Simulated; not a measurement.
# Levels of theory for the phonons of ScAl3 (Pm-3m), part 2 of 2

Which level is worth its cost for the vibrations of ScAl3 (Pm-3m)?

DFT PBEsol, scalar-relativistic, plane waves, PAW; PAW set soft_1 (the session's first sound run).

So far, highest optical mode at the zone centre (no LO-TO term) (cm⁻¹): step 4 (phonons at this level, cutoff 420 eV, level PBEsol, PAW …) 338; step 6 (LDA, PAW; PAW set soft_1, cell volume -2.9 %) 343; step 8 (PBE, PAW; PAW set soft_1, cell volume +2.5 %) 329; step 10 (PBE+D3(BJ), PAW; PAW set soft_1, cell volume -1.6 %) 351.

### Step 11. Relaxation at the next level, cutoff 500 eV, level r2SCAN, PAW; PAW set soft 1

The meta-GGA r2SCAN uses the kinetic energy density and often gives cells nearer experiment than a GGA. The cell is relaxed at this level first, starting from the base cell; the level goes from PBEsol, PAW; PAW set soft_1 to r2SCAN, PAW; PAW set soft_1, with a cutoff of 500 eV.

This step: DFT r2SCAN, scalar-relativistic, plane waves, PAW; PAW set soft_1.

File input.yaml:

```yaml
crystal:
  lattice:
    - [4.0714763105, 0.0, 0.0]
    - [0.0, 4.0714763105, 0.0]
    - [0.0, 0.0, 4.0714763105]
  atoms:
    - { symbol: Sc, position: [0.0, 0.0, 0.0] }
    - { symbol: Al, position: [0.5, 0.0, 0.5] }
    - { symbol: Al, position: [0.0, 0.5, 0.5] }
    - { symbol: Al, position: [0.5, 0.5, 0.0] }
kpoints:
  mp_grid: { grid: [12, 12, 12] }
hamiltonian:
  xc: r2scan
  pseudopotentials: { kind: paw, paw: { folder: soft_1 } }
scf:
  occupations: { method: methfessel_paxton, width: 0.2 }
output:
  forces: true
  stress: true
  eigenvalues: true
relax:
  adjacent_minimum: "off"
  f_tol: 0.001
  max_steps: 60
  cell: { stress_tol: 0.01 }
```

The run is started by

```bash
$ dft run input.yaml --threads 4 --pin off --max-ram 16384MiB --backend cpu --events-out ev --progress --plain --runs-dir out
```

Run time: 16 s. Hardware: 4 threads of Arm Neoverse V1, shared host; peak memory 0.55 GiB; 59 s of CPU time.

Step by step:

| step | energy less that of the first step (eV) | largest force component (eV/Å) | pressure (GPa) | volume (Å³) |
| --- | --- | --- | --- | --- |
| 1 | 0.0000 | 0.0000 | 1.04 | 67.49 |
| 2 | -0.0009 | 0.0000 | -0.73 | 68.77 |
| 3 | -0.0022 | 0.0000 | -0.01 | 68.23 |
| 4 | -0.0022 | 0.0000 | 0.00 | 68.22 |
| 5* | -0.0024 | 0.0000 | 0.00 | 68.22 |

Relaxation steps marked * repeat the geometry before them on a plane-wave basis chosen anew for their cell, so energy and pressure can jump there.

The run keeps the 48 symmetry operations that it works with, so distortions that break them were not tested.

| conventional cell, symmetrised | before | after | change |
| --- | --- | --- | --- |
| a (Å) | 4.071 | 4.086 | +0.4 % |
| b (Å) | 4.071 | 4.086 | +0.4 % |
| c (Å) | 4.071 | 4.086 | +0.4 % |
| volume (Å³/atom) | 16.87 | 17.06 | +1.1 % |

The volume is 17.06 Å³/atom, +1.1 % against the base level.

The cell grew by 1.1 % in volume.

### Step 12. Phonons at this level, cutoff 500 eV, level r2SCAN, PAW; PAW set soft 1

input.yaml, the sections that differ from step 11:

```yaml
crystal:
  lattice:
    - [4.0861500353, 0.0, 0.0]
    - [0.0, 4.0861500353, 0.0]
    - [0.0, 0.0, 4.0861500353]
  atoms:
    - { symbol: Sc, position: [0.0, 0.0, 0.0] }
    - { symbol: Al, position: [0.5, 0.0, 0.5] }
    - { symbol: Al, position: [0.0, 0.5, 0.5] }
    - { symbol: Al, position: [0.5, 0.5, 0.0] }
output:
  eigenvalues: true
phonons:
  method: dfpt
# kpoints, hamiltonian, scf: as in step 11
# relax: removed
```

The job ended after 3 min (4 threads; peak memory 2.8 GiB).

Patterns of degenerate modes are one choice out of their space. The modes at Γ (shares of kinetic energy by element, %):

| mode | frequency (cm⁻¹) | symmetry | Sc % | Al % |
| --- | --- | --- | --- | --- |
| 1 | 0.0 | acoustic | 36 | 64 |
| 2 | 0.0 | acoustic | 36 | 64 |
| 3 | 0.0 | acoustic | 36 | 64 |
| 4 | 245.7 | T1u | 22 | 78 |
| 5 | 245.7 | T1u | 22 | 78 |
| 6 | 245.7 | T1u | 22 | 78 |
| 7 | 267.9 | T2u | 0 | 100 |
| 8 | 267.9 | T2u | 0 | 100 |
| 9 | 267.9 | T2u | 0 | 100 |
| 10 | 345.8 | T1u | 42 | 58 |
| 11 | 345.8 | T1u | 42 | 58 |
| 12 | 345.8 | T1u | 42 | 58 |

The highest optical mode at the zone centre (no LO-TO term) is 345.8 cm⁻¹, +7.8 cm⁻¹ against the base run, at a volume +1.1 % from the base. Acoustic zeros apart, the lowest mode solved is real, 246 cm⁻¹.

### Step 13. Comparing the runs

Times are for 4 threads of Arm Neoverse V1, shared host. The runs compared:

| no. | level | highest optical mode at the zone centre (no LO-TO term) (cm⁻¹) | volume per atom (Å³) | lowest optical zone-centre mode (cm⁻¹) | time | memory (GiB) |
| --- | --- | --- | --- | --- | --- | --- |
| 1 | PBEsol, PAW; PAW set soft_1 | 338.0 | 16.87 | 243.6 | 35 s | 1.3 |
| 2 | LDA, PAW; PAW set soft_1 | 342.8 | 16.39 | 248.3 | 35 s | 1.3 |
| 3 | PBE, PAW; PAW set soft_1 | 329.0 | 17.30 | 233.2 | 36 s | 1.3 |
| 4 | PBE+D3(BJ), PAW; PAW set soft_1 | 351.3 | 16.60 | 250.0 | 36 s | 1.3 |
| 5 | r2SCAN, PAW; PAW set soft_1 | 345.8 | 17.06 | 245.7 | 3 min | 2.8 |

### Step 14. The ladder

All rungs together, with their cost.

Cost is the CPU time of the rung's last relaxation and its phonon run. Ladder, by row:

| level | volume (Å³/atom) | gap on mesh (eV) | highest optical mode at Γ (cm⁻¹) | lowest solved mode, acoustic zeros apart (cm⁻¹) | highest frequency (cm⁻¹) | zero-point energy (eV/cell) | mean ε∞ | core-minutes |
| --- | --- | --- | --- | --- | --- | --- | --- | --- |
| PBEsol, PAW; PAW set soft_1 | 16.87 | 0 | 338 | 243.6 | – | – | – | 2.6 |
| LDA, PAW; PAW set soft_1 | 16.39 | 0 | 342.8 | 248.3 | – | – | – | 2.7 |
| PBE, PAW; PAW set soft_1 | 17.3 | 0 | 329 | 233.2 | – | – | – | 2.8 |
| PBE+D3(BJ), PAW; PAW set soft_1 | 16.6 | 0 | 351.3 | 250 | – | – | – | 2.8 |
| r2SCAN, PAW; PAW set soft_1 | 17.06 | 0 | 345.8 | 245.7 | – | – | – | 12.8 |

### Step 15. Results

```json
{"highest optical mode at the zone centre (no LO-TO term), PBEsol, PAW; PAW set soft_1": "338 cm⁻¹", "highest optical mode at the zone centre (no LO-TO term), LDA, PAW; PAW set soft_1": "343 cm⁻¹", "highest optical mode at the zone centre (no LO-TO term), PBE, PAW; PAW set soft_1": "329 cm⁻¹", "highest optical mode at the zone centre (no LO-TO term), PBE+D3(BJ), PAW; PAW set soft_1": "351 cm⁻¹", "highest optical mode at the zone centre (no LO-TO term), r2SCAN, PAW; PAW set soft_1": "346 cm⁻¹"}
```

In words: By the CPU time of the phonon run, the cheapest rung within 2 % of the dearest one (r2SCAN, PAW; PAW set soft_1, 346 cm⁻¹) in this frequency is LDA, PAW; PAW set soft_1 (343 cm⁻¹). Cost alone does not say which rung is right; that takes a measurement or a higher method. Across the rungs the highest optical mode at the zone centre (no LO-TO term) spans 329 cm⁻¹ (PBE, PAW; PAW set soft_1) to 351 cm⁻¹ (PBE+D3(BJ), PAW; PAW set soft_1), a spread of 6.6 % of the base value, while the cell spans 16.39 (LDA, PAW; PAW set soft_1) to 17.30 Å³/atom (PBE, PAW; PAW set soft_1). The phonon runs cost from 2.2 min (LDA, PAW; PAW set soft_1) to 12 min (r2SCAN, PAW; PAW set soft_1) of CPU time. The lowest optical mode at Γ spans 233 cm⁻¹ (PBE, PAW; PAW set soft_1) to 250 cm⁻¹ (PBE+D3(BJ), PAW; PAW set soft_1). With no gap, or one that is small against the smearing, the frequencies hang on the k mesh and the smearing, most of all near Kohn anomalies. The PAW files were made for PBE and serve the other functionals too. In the phonons the program treats the change of the C6 weights of the dispersion term with coordination only in part. These are harmonic frequencies at zero temperature: anharmonic shifts, linewidths and thermal expansion are left out.

[Logs are printed without paths, hosts, clocks, repeated set-up lines and the standing remarks that a program may print on its own settings, such as how far it seeks lower states.]

[Hosts, paths, dates, database ids (printed as entryN), source tags and the programs' standing remarks are cut or masked in the printed files.]
